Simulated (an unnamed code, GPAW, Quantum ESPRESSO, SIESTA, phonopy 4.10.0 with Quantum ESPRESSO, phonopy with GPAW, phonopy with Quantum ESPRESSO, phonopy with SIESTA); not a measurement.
## AlP: heat capacity C_V against temperature, fitted and tested on a withheld row

The database entry behind the starting cell differs from later determinations by our own check (0.1 to 0.3 % short, probably kX units), so it need not match the best structure at ambient conditions.

System: AlP, 1 Al and 1 P in the cell, space group F-43m. Cell as run: a = 3.837, b = 3.837, c = 3.837 Å, angles 60.0, 60.0, 60.0°, 2 atoms.

Method: DFT LDA, scalar-relativistic, plane waves, PseudoDojo norm-conserving pseudopotentials (phonopy 4.10.0 with Quantum ESPRESSO 7.5). Settings shared by all rows: X LDA, P PseudoDojo norm-conserving, cutoff 36 Ry, smearing width 0.002 Ry, 4×4×4 k-mesh, own relaxed cell on, 2×2×2 supercell, displacement 0.03 Å, n displaced cells 2. These are harmonic frequencies at zero temperature: anharmonic shifts and linewidths and thermal expansion are left out. The q mesh stands for a supercell only 7.7 Å across, so branches between the solved wavevectors are rough.

Harmonic thermodynamic functions per atom, summed by phonopy over a mesh off the zone centre; melting is ignored.

Computed values, one withheld:

```tsv
temperature (K)	heat capacity C_V (J/mol-atom/K)
0	0.00
50	3.29
100	8.49
200	16.70
300	20.52
400	22.27
500	23.17
600	23.69
700	24.01
800	?
900	24.37
1000	24.48
```

Q: Fit the rows given and predict the heat capacity C_V at temperature = 800 K.

**Law.** At high temperature the harmonic heat capacity approaches 3R as C_V = 3R (1 − Θ²/20T² + b/T⁴), a parabola in 1/T², with Θ the second-moment Debye temperature. Only rows above 0.85 × 3R are used. In symbols, C_V = c0 + c1 w + c2 w², w = 10⁴/T², with heat capacity C_V in J/mol-atom/K.

**Fit.** Least squares on 6 rows gives c0 = 24.9416, c1 = -47.002 and c2 = 68.0815.

```tsv
temperature (K)	w	computed	fit	computed − fit
400	0.0625	22.27	22.270	0.000
500	0.04	23.17	23.170	0.000
600	0.027778	23.69	23.689	0.001
700	0.020408	24.01	24.011	-0.001
900	0.012346	24.37	24.372	-0.002
1000	0.01	24.48	24.478	0.002
```

The intercept, 24.94, stands against 3R = 24.94 J/(mol K). From the linear term, Θ = √(−20 × 10⁴ c1 / c0) = 614 K.

**Prediction.** At temperature = 800 K, w = 0.015625, so the law predicts 24.224 J/mol-atom/K. The computed value is 24.22 J/mol-atom/K, within one unit of its last digit of the prediction. The row lies between fitted rows, so this is an interpolation. The miss is of the size of the rounding of the printed values.

Measured cost: 2.2 min on 4 threads of Arm Neoverse V2, shared host (Quantum ESPRESSO, forces on displaced supercells, LDA, AlP, 2 atoms in the unit cell, k-mesh 4×4×4, supercell 2×2×2).

[Host names and launcher messages were left out of these logs when they were recorded.]

[Logs are printed without paths, hosts, clocks, repeated set-up lines and the standing remarks that a program may print on its own settings, such as how far it seeks lower states.]

[Hosts, paths, dates, database ids (printed as entryN), source tags and the programs' standing remarks are cut or masked in the printed files.]
